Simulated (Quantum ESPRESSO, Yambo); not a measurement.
An input for Yambo 5.3.0 (Mg2Ge (Fm-3m)):

```
HF_and_locXC
gw0
dyson
ppa
em1d
rim_cut
RandQpts= 1000000
RandGvec= 1 RL
EXXRLvcs= 116 Ry
VXCRLvcs= 464 Ry
Chimod= "HARTREE"
% BndsRnXp
 1 | 131 |
%
NGsBlkXp= 11.5 Ry
% LongDrXp
 1 | 1 | 1 |
%
% GbndRnge
 1 | 131 |
%
DysSolver= "n"
ExtendOut
PPAPntXp= 27.21138 eV
% QPkrange
 1 | 1 | 20 | 23 |
 7 | 7 | 20 | 23 |
%
```

The database entry behind the starting cell differs from later determinations by our own check (0.1 to 0.3 % short, probably kX units), so it need not match the best structure at ambient conditions.

```sh
OMP_NUM_THREADS=1 mpirun -n 4 yambo -F gw2.in -J gw2 -C gw2 > gw2.log
```

The stored states that it reads are on a 4×4×4 mesh. It takes space group Fm-3m (No. 225, cubic). The conventional cell has a = 6.378 Å, b = 6.378 Å, c = 6.378 Å, α = 90.00°, β = 90.00°, γ = 90.00°. Nearest to Mg lie 4 Ge at 2.76 Å. Ge has 8 Mg at 2.76 Å nearest. Farther neighbours are not listed.

**Question.** Estimate wall time and host memory on 4 MPI ranks of Arm Neoverse V2, shared host.

It took 3.1 min; on shared hardware allow 93 s to 6.2 min. Peak host memory was 2.8 GiB.

The screening grows as filled bands × empty bands × pairs of k points, times the square of the screening basis for the matrix.

[Paths, hosts, dates, memory and timing lines, banners, echoed tables and standing remarks are left out of the program output.]

[Logs are printed without paths, hosts, clocks, repeated set-up lines and the standing remarks that a program may print on its own settings, such as how far it seeks lower states.]

[Runs of the session that timed out or met a known fault of the program may be left out.]

[Hosts, paths, dates, database ids (printed as entryN), source tags and the programs' standing remarks are cut or masked in the printed files.]

[This study's Quantum ESPRESSO runs used version 7.5.]
